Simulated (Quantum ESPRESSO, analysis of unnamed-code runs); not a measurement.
Records of electronic-structure calculations.

Al2ZnS4 (Fd-3m):H_i (0), modes by finite differences (Quantum ESPRESSO). The cell holds 57 atoms: 16 Al, 8 Zn, 32 S and 1 H. Cell: a = 9.972 Å, b = 9.972 Å, c = 9.972 Å, α = 90.0°, β = 90.0°, γ = 90.0°. It derives from Al2ZnS4. Nearest the centre at fractional (0.317, 0.683, 0.683): H57 at 0.05 Å, S26 at 1.43 Å, Zn18 at 1.78 Å, S34 at 2.99 Å, S54 at 3.00 Å, S50 at 3.00 Å, Al12 at 3.28 Å, Al1 at 3.29 Å. The calculation used Quantum ESPRESSO plane-wave DFT, PBEsol, GBRV 1.5 PBEsol potentials; relaxation of all atoms of a defect supercell at fixed charge in a uniform background (and 2 further levels or steps) in Quantum ESPRESSO 7.5 and analysis of the unnamed code runs 0.2.0, with cutoff 612.256 eV, 209 bands, valence Al: 3.0, S: 6.0, H: 1.0, Zn: 20.0 e, potential kinds Al: us, S: us, H: us, Zn: us in one of its runs. The atoms displaced is 6. The highest modes are 1687, 389 (2 modes), 343, 326 cm⁻¹ and the highest mode lies on are H57, share 0.98. It took 37 runs, 1.8 h in all on 4 MPI ranks of Arm Neoverse V1, shared host (the runs of this entry). The highest mode lies at 1687 cm⁻¹, with a share of 0.98 on H57. In the relaxed cell the nearest neighbours of H57 are S26 at 1.48 Å, Zn18 at 1.74 Å and S50 at 2.95 Å. The program's warnings: negative rho. Limits: harmonic modes at zero temperature, one cell at the zone centre, and PBEsol's own bond lengths, which move frequencies by a few per cent; hydrogen in a bridge or a short hydrogen bond is strongly anharmonic, and modes on the outer displaced atoms depend on the cut.

[Hosts, paths, dates, database ids (printed as entryN), source tags and the programs' standing remarks are cut or masked in the printed files.]
